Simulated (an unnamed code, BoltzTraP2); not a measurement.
# RbH: deformation potentials from strained cells

Wanted: volume and shear deformation potentials of RbH, with elastic constants from the same runs. The cell was relaxed beforehand at this level; its volume lies 11.9 % under that of the starting entry.

Method: DFT LDA, scalar-relativistic, plane waves, PAW, in the unnamed code.

The database entry behind the starting cell differs from later determinations by our own check (0.1 to 0.3 % short, probably kX units), so it need not match the best structure at ambient conditions.

### Step 1. The structure

The structure is cubic, space group Fm-3m (No. 225). The conventional cell has a = 5.790 Å, b = 5.790 Å, c = 5.790 Å, α = 90.00°, β = 90.00°, γ = 90.00°. Rb has 6 H at 2.90 Å nearest. Nearest to H lie 6 Rb at 2.90 Å. Farther neighbours are not listed.

### Step 2. Tighter thresholds

The runs that follow take small differences, which need a base closer to rest than an ordinary relaxation gives.

File input.yaml:

```yaml
crystal:
  lattice:
    - [0.0, 2.8951978169, 2.8951978169]
    - [2.8951978169, 0.0, 2.8951978169]
    - [2.8951978169, 2.8951978169, 0.0]
  atoms:
    - { symbol: Rb, position: [0.0, 0.0, 0.0] }
    - { symbol: H, position: [0.5, 0.5, 0.5] }
kpoints:
  mp_grid: { grid: [8, 8, 8] }
hamiltonian:
  xc: lda
scf:
  occupations: { method: fixed }
output:
  forces: true
  stress: true
  eigenvalues: true
relax:
  adjacent_minimum: "off"
  f_tol: 0.001
  max_steps: 60
  cell: { stress_tol: 0.01 }
```

Launch:

```bash
> dft run input.yaml --threads 2 --pin off --max-ram 5120MiB --backend cpu --events-out ev --progress --plain --runs-dir out
```

Numbers of over 12 decimals in the logs are rounded to 6 here.

The log of the run:

```text
Engine: dft, aarch64-unknown-linux-gnu
Pseudopotentials: kind: paw
Pseudopotential: Rb, paw, valence charge 9, recommended cutoff 420 eV (normal), Rb.paw
Pseudopotential: H, paw, valence charge 1, recommended cutoff 420 eV (normal), H.paw
Functional definition: SPW92
  exchange = slater_x
  correlation = pw_c
Crystal: 2 atoms, lattice volume = 48.536 Å³
Basis set: ecut = 420 eV, 941 PW (Γ)
[...]
--- Relaxed structure (3 steps of the walk, 3 accepted, 1 SCFs on fresh bases) ---
  F+E_penalty+E_count = -3186.78504342 eV   max|allowed force component| = 1.150e-30 eV/Å   (the final SCF, on the basis selected at the relaxed cell)
  cell:  # Å, volume = 48.4354 Å³
    - [0, 2.893195, 2.893195]
    - [2.893195, 0, 2.893195]
    - [2.893195, 2.893195, 0]
  atoms:
    - { symbol: Rb, position: [0, 0, 0] }
    - { symbol: H, position: [0.500000, 0.500000, 0.500000] }
[key lines of the parts left out:]
SCF converged after 5 iterations
Free energy (F): -3186.785043 eV
Fermi energy:    2.887742 eV
P = ⅓ Tr σ = -0.0004 GPa (-0.004 kbar)
```

It took 1.8 s on 2 threads of Arm Neoverse V2, shared host; peak memory 0.27 GiB.

Little changed from the start: no atom moved by 0.005 Å and no cell edge by 0.1 %.

Numbers from this step:

```yaml
free_energy: -3186.7850 eV
pressure: -3.53e-4 GPa
energy_per_atom: -1593.3925 eV
volume_per_atom: 24.22 Å³
vbm_k: 0, 0, -0.5
cbm_k: 0, 0, -0.5
gap_on_the_ground_state_mesh: 2.426 eV
direct_gap_on_the_ground_state_mesh: 2.426 eV
```

### Step 3. Effective masses

The curvature is taken from levels at small steps around each extremum, in 13 directions and at two step lengths.

File input.yaml:

```yaml
crystal:
  lattice:
    - [0.0, 2.8931945461, 2.8931945461]
    - [2.8931945461, 0.0, 2.8931945461]
    - [2.8931945461, 2.8931945461, 0.0]
  atoms:
    - { symbol: Rb, position: [0.0, 0.0, 0.0] }
    - { symbol: H, position: [0.5, 0.5, 0.5] }
kpoints:
  mp_grid: { grid: [8, 8, 8] }
hamiltonian:
  xc: lda
scf:
  occupations: { method: gaussian, width: 0.01 }
  n_extra_bands: 8
output:
  eigenvalues: true
  eigenstates:
    kpoints:
      - [0.0, 0.0, -0.5]
      - [0.0, 0.00368373, -0.49631627]
      - [0.00368373, 0.0, -0.49631627]
      - [0.00368373, 0.00368373, -0.5]
      - [0.00260479, 0.00260479, -0.494790419]
      - [-0.00260479, 0.00260479, -0.5]
      - [0.00260479, 0.005209581, -0.49739521]
      - [-0.00260479, 0.0, -0.49739521]
      [... 98 more points cut here ...]
checkpoint:
  read: start.run
  write: ck
  compress: false
  write_wavefunctions: false
  write_every: 100000
```

The log of the run:

```text
[...]
Crystal: 2 atoms, lattice volume = 48.435 Å³
Basis set: ecut = 420 eV, 941 PW (Γ)
Bands: 13, of which v1, the nominal top of the filled ones, is band 5 counted from 1 (4 counted from 0)
Symmetry: 48 space group operations
[...]
k-points: 29 of 512
[...]
--- Band table (eV; the first three rows and the last of 29) ---
  k-point 0: bands = [... 1 lower, -7.0523, -7.0523, -7.0523, 0.5717, 9.5356, 9.5356, 9.5356, 10.0056, ... 4 higher]
  k-point 1: bands = [... 1 lower, -7.1771, -7.0645, -7.0645, 0.8501, 8.7589, 9.6505, 9.6505, 9.8087, ... 4 higher]
  k-point 2: bands = [... 1 lower, -7.4568, -7.0938, -7.0938, 1.5593, 7.2478, 9.5124, 9.5124, 9.9164, ... 4 higher]
  k-point 28: bands = [... 1 lower, -7.5029, -7.5029, -7.3299, 2.2622, 7.5773, 7.5773, 8.9975, 13.2040, ... 4 higher]
[key lines of the parts left out:]
SCF converged after 2 iterations
Free energy (F): -3186.785043 eV
Fermi energy:    4.100618 eV
```

Run time: 1.4 s. Hardware: 2 threads; peak memory 0.26 GiB; 2.6 s of CPU time.

Numbers from this step:

- gap: 2.426 eV
- least direct gap at the extrema: 2.426 eV

Principal masses from central differences at 0.008 and 0.03 1/Å; none where several bands meet, where no mass tensor could be fitted or where the gap at the point is too small for a parabola. Band extrema:

```csv
band,point,k1,k2,k3,valleys in the zone,degeneracy,E - E_VBM (eV),direct gap there (eV),m1 (m_e),m2 (m_e),m3 (m_e),DOS mass of one valley (m_e),conductivity mass (m_e),non-parabolicity (1/eV)
conduction,L,0,0,-0.5,4,1,2.426,2.426,0.286,0.573,0.573,0.455,0.429,-
valence,L,0,0,-0.5,4,1,0,2.426,0.353,1.36,1.36,0.867,0.697,-
```

The refined gap is 2.426 eV, within a few meV of the value on the ground-state mesh.

### Step 4. Strained cell: uniform, +0.5 %

Uniform scaling of the cell gives the volume potentials and the stiffness against it.

The cell differs from the one that the last finished run ended in (a 4.092 → 4.112 Å, b 4.092 → 4.112 Å, c 4.092 → 4.112 Å).

File input.yaml:

```yaml
crystal:
  lattice:
    - [0.0, 2.9076605189, 2.9076605189]
    - [2.9076605189, 0.0, 2.9076605189]
    - [2.9076605189, 2.9076605189, 0.0]
  atoms:
    - { symbol: Rb, position: [0.0, 0.0, 0.0] }
    - { symbol: H, position: [0.5, 0.5, 0.5] }
kpoints:
  mp_grid: { grid: [6, 6, 6] }
hamiltonian:
  xc: lda
scf:
  occupations: { method: gaussian, width: 0.01 }
  n_extra_bands: 6
output:
  forces: true
  stress: true
  eigenvalues: true
  eigenstates:
    kpoints:
      - [0.0, 0.5, 0.0]
      - [0.5, 0.0, 0.0]
      - [0.0, 0.0, 0.5]
      - [0.5, 0.5, 0.5]
      - [0.0, 0.5, 0.0]
      - [0.5, 0.0, 0.0]
      - [0.0, 0.0, 0.5]
      - [0.5, 0.5, 0.5]
  write_potential: true
  volumetric_format: npy
```

The log of the run:

```text
[...]
Crystal: 2 atoms, lattice volume = 49.166 Å³
Basis set: ecut = 420 eV, 941 PW (Γ)
Bands: 11, of which v1, the nominal top of the filled ones, is band 5 counted from 1 (4 counted from 0)
Symmetry: 48 space group operations
[...]
k-points: 16 of 216
[...]
k-point 0: bands = [... 1 lower, -7.1785, -7.1785, -7.1785, 0.4907, 9.4123, 9.4123, 9.4123, 9.8174, ... 2 higher]
  k-point 1: bands = [... 1 lower, -7.3786, -7.1985, -7.1985, 0.9599, 8.1370, 9.5474, 9.5474, 9.6347, ... 2 higher]
  k-point 2: bands = [... 1 lower, -7.7403, -7.2379, -7.2379, 2.0247, 6.2115, 9.0969, 9.0969, 10.0910, ... 2 higher]
  k-point 15: bands = [... 1 lower, -7.7063, -7.5117, -7.4356, 2.0495, 7.1308, 7.7962, 9.3180, 12.4822, ... 2 higher]
[key lines of the parts left out:]
SCF converged after 6 iterations
Free energy (F): -3186.784492 eV
Fermi energy:    3.988567 eV
P = ⅓ Tr σ = -0.2135 GPa (-2.135 kbar)
```

It took 0.56 s on 2 threads; peak memory 0.33 GiB.

From the run's Fermi level; bands 1 to 5 are filled. Levels at the listed points:

```csv
k1,k2,k3,band 3 (eV),band 4 (eV),band 5 (eV),band 6 (eV),band 7 (eV),band 8 (eV)
0,0.5,0,-11.25,-11.25,-1.221,1.221,4.811,4.811
0.5,0,0,-11.25,-11.25,-1.221,1.221,4.811,4.811
0,0,0.5,-11.25,-11.25,-1.221,1.221,4.811,4.811
0.5,0.5,0.5,-11.25,-11.25,-1.221,1.221,4.811,4.811
0,0.5,0,-11.25,-11.25,-1.221,1.221,4.811,4.811
0.5,0,0,-11.25,-11.25,-1.221,1.221,4.811,4.811
0,0,0.5,-11.25,-11.25,-1.221,1.221,4.811,4.811
0.5,0.5,0.5,-11.25,-11.25,-1.221,1.221,4.811,4.811
```

The pressure is -0.21 GPa.

The run ends at a pressure of -0.21 GPa.

### Step 5. Strained cell: uniform, -0.5 %

The same strain reversed: the difference of the two runs gives the linear term.

The cell differs from the one that the last finished run ended in (a 4.112 → 4.071 Å, b 4.112 → 4.071 Å, c 4.112 → 4.071 Å).

input.yaml, as its differences from that of step 4:

```diff
@@ -2,5 +2,5 @@
   lattice:
-    - [0.0, 2.9076605189, 2.9076605189]
-    - [2.9076605189, 0.0, 2.9076605189]
-    - [2.9076605189, 2.9076605189, 0.0]
+    - [0.0, 2.8787285734, 2.8787285734]
+    - [2.8787285734, 0.0, 2.8787285734]
+    - [2.8787285734, 2.8787285734, 0.0]
   atoms:
```

The log of the run:

```text
[...]
Crystal: 2 atoms, lattice volume = 47.712 Å³
Basis set: ecut = 420 eV, 941 PW (Γ)
Bands: 11, of which v1, the nominal top of the filled ones, is band 5 counted from 1 (4 counted from 0)
Symmetry: 48 space group operations
[...]
k-points: 16 of 216
[...]
k-point 0: bands = [... 1 lower, -6.9240, -6.9240, -6.9240, 0.6553, 9.6610, 9.6610, 9.6610, 10.1977, ... 2 higher]
  k-point 1: bands = [... 1 lower, -7.1436, -6.9457, -6.9457, 1.1447, 8.3947, 9.8019, 9.8019, 9.9632, ... 2 higher]
  k-point 2: bands = [... 1 lower, -7.5377, -6.9883, -6.9883, 2.2451, 6.4428, 9.3415, 9.3415, 10.4197, ... 2 higher]
  k-point 15: bands = [... 1 lower, -7.4982, -7.2865, -7.2045, 2.2276, 7.3544, 8.0964, 9.6246, 12.8621, ... 2 higher]
[key lines of the parts left out:]
SCF converged after 6 iterations
Free energy (F): -3186.784471 eV
Fermi energy:    4.215576 eV
P = ⅓ Tr σ = 0.2291 GPa (2.291 kbar)
```

Wall time 0.56 s (2 threads); peak memory 0.33 GiB.

From the run's Fermi level; bands 1 to 5 are filled. Levels at the listed points:

```csv
k1,k2,k3,band 3 (eV),band 4 (eV),band 5 (eV),band 6 (eV),band 7 (eV),band 8 (eV)
0,0.5,0,-11.22,-11.22,-1.204,1.204,4.822,4.822
0.5,0,0,-11.22,-11.22,-1.204,1.204,4.822,4.822
0,0,0.5,-11.22,-11.22,-1.204,1.204,4.822,4.822
0.5,0.5,0.5,-11.22,-11.22,-1.204,1.204,4.822,4.822
0,0.5,0,-11.22,-11.22,-1.204,1.204,4.822,4.822
0.5,0,0,-11.22,-11.22,-1.204,1.204,4.822,4.822
0,0,0.5,-11.22,-11.22,-1.204,1.204,4.822,4.822
0.5,0.5,0.5,-11.22,-11.22,-1.204,1.204,4.822,4.822
```

The pressure is 0.23 GPa.

The run ends at a pressure of 0.23 GPa.

### Step 6. Strained cell: along z, +0.5 %

A stretch along z lowers the symmetry: it can split degenerate edges and shift valleys on the z axis against those on x and y.

The cell differs from the one that the last finished run ended in (a 4.071 → 4.102 Å, b 4.071 → 4.102 Å, c 4.071 → 4.092 Å).

input.yaml, as its differences from that of step 5:

```diff
@@ -2,5 +2,5 @@
   lattice:
-    - [0.0, 2.8787285734, 2.8787285734]
-    - [2.8787285734, 0.0, 2.8787285734]
-    - [2.8787285734, 2.8787285734, 0.0]
+    - [0.0, 2.8931945461, 2.9076605189]
+    - [2.8931945461, 0.0, 2.9076605189]
+    - [2.8931945461, 2.8931945461, 0.0]
   atoms:
```

The log of the run:

```text
[...]
Crystal: 2 atoms, lattice volume = 48.678 Å³
Basis set: ecut = 420 eV, 941 PW (Γ)
Bands: 11, of which v1, the nominal top of the filled ones, is band 5 counted from 1 (4 counted from 0)
Symmetry: 16 space group operations
[...]
k-points: 30 of 216
[...]
k-point 0: bands = [... 1 lower, -7.0972, -7.0932, -7.0932, 0.5446, 9.4760, 9.5037, 9.5037, 9.9407, ... 2 higher]
  k-point 1: bands = [... 1 lower, -7.3010, -7.1170, -7.1132, 1.0204, 8.2221, 9.6161, 9.6456, 9.7431, ... 2 higher]
  k-point 2: bands = [... 1 lower, -7.6732, -7.1586, -7.1526, 2.0970, 6.2877, 9.1567, 9.1987, 10.1991, ... 2 higher]
  k-point 29: bands = [... 1 lower, -7.7357, -7.3280, -7.3280, 1.7752, 6.9095, 8.2679, 12.0759, 12.0759, ... 2 higher]
[key lines of the parts left out:]
SCF converged after 6 iterations
Free energy (F): -3186.784845 eV
Fermi energy:    4.063167 eV
P = ⅓ Tr σ = -0.0712 GPa (-0.712 kbar)
```

Wall time 0.79 s (2 threads); peak memory 0.33 GiB.

From the run's Fermi level; bands 1 to 5 are filled. Levels at the listed points:

```csv
k1,k2,k3,band 3 (eV),band 4 (eV),band 5 (eV),band 6 (eV),band 7 (eV),band 8 (eV)
0,0.5,0,-11.24,-11.24,-1.216,1.216,4.795,4.836
0.5,0,0,-11.24,-11.24,-1.216,1.216,4.795,4.836
0,0,0.5,-11.24,-11.24,-1.216,1.216,4.795,4.836
0.5,0.5,0.5,-11.24,-11.24,-1.216,1.216,4.795,4.836
0,0.5,0,-11.24,-11.24,-1.216,1.216,4.795,4.836
0.5,0,0,-11.24,-11.24,-1.216,1.216,4.795,4.836
0,0,0.5,-11.24,-11.24,-1.216,1.216,4.795,4.836
0.5,0.5,0.5,-11.24,-11.24,-1.216,1.216,4.795,4.836
```

At this level the gap is 2.43 eV on the k-mesh of the self-consistent run, which can miss the band edges.

### Step 7. Strained cell: along z, -0.5 %

The opposite sign, so that central differences cancel the even orders.

The cell differs from the one that the last finished run ended in (a 4.102 → 4.081 Å, b 4.102 → 4.081 Å, γ 59.8 → 60.2°).

input.yaml, as its differences from that of step 6:

```diff
@@ -2,4 +2,4 @@
   lattice:
-    - [0.0, 2.8931945461, 2.9076605189]
-    - [2.8931945461, 0.0, 2.9076605189]
+    - [0.0, 2.8931945461, 2.8787285734]
+    - [2.8931945461, 0.0, 2.8787285734]
     - [2.8931945461, 2.8931945461, 0.0]
```

The log of the run:

```text
[...]
Crystal: 2 atoms, lattice volume = 48.193 Å³
Basis set: ecut = 420 eV, 941 PW (Γ)
Bands: 11, of which v1, the nominal top of the filled ones, is band 5 counted from 1 (4 counted from 0)
Symmetry: 16 space group operations
[...]
k-points: 30 of 216
[...]
k-point 0: bands = [... 1 lower, -7.0110, -7.0110, -7.0071, 0.5994, 9.5681, 9.5681, 9.5959, 10.0675, ... 2 higher]
  k-point 1: bands = [... 1 lower, -7.2226, -7.0327, -7.0289, 1.0820, 8.3080, 9.7019, 9.7295, 9.8526, ... 2 higher]
  k-point 2: bands = [... 1 lower, -7.6056, -7.0754, -7.0693, 2.1705, 6.3648, 9.2378, 9.2806, 10.3087, ... 2 higher]
  k-point 29: bands = [... 1 lower, -7.6641, -7.2593, -7.2593, 1.8329, 6.9468, 8.4515, 12.1523, 12.1523, ... 2 higher]
[key lines of the parts left out:]
SCF converged after 6 iterations
Free energy (F): -3186.784835 eV
Fermi energy:    4.138791 eV
P = ⅓ Tr σ = 0.0764 GPa (0.764 kbar)
```

The job ended after 0.78 s (2 threads; peak memory 0.33 GiB).

From the run's Fermi level; bands 1 to 5 are filled. Levels at the listed points:

```csv
k1,k2,k3,band 3 (eV),band 4 (eV),band 5 (eV),band 6 (eV),band 7 (eV),band 8 (eV)
0,0.5,0,-11.24,-11.23,-1.21,1.21,4.798,4.84
0.5,0,0,-11.24,-11.23,-1.21,1.21,4.798,4.84
0,0,0.5,-11.24,-11.23,-1.21,1.21,4.798,4.84
0.5,0.5,0.5,-11.24,-11.23,-1.21,1.21,4.798,4.84
0,0.5,0,-11.24,-11.23,-1.21,1.21,4.798,4.84
0.5,0,0,-11.24,-11.23,-1.21,1.21,4.798,4.84
0,0,0.5,-11.24,-11.23,-1.21,1.21,4.798,4.84
0.5,0.5,0.5,-11.24,-11.23,-1.21,1.21,4.798,4.84
```

The run ends at a pressure of 0.08 GPa.

[end of part 1 of 2]

[Launcher and loader lines and one remark on files are left out of these logs.]

[Logs are printed without paths, hosts, clocks, repeated set-up lines and the standing remarks that a program may print on its own settings, such as how far it seeks lower states.]

[Hosts, paths, dates, database ids (printed as entryN), source tags and the programs' standing remarks are cut or masked in the printed files.]
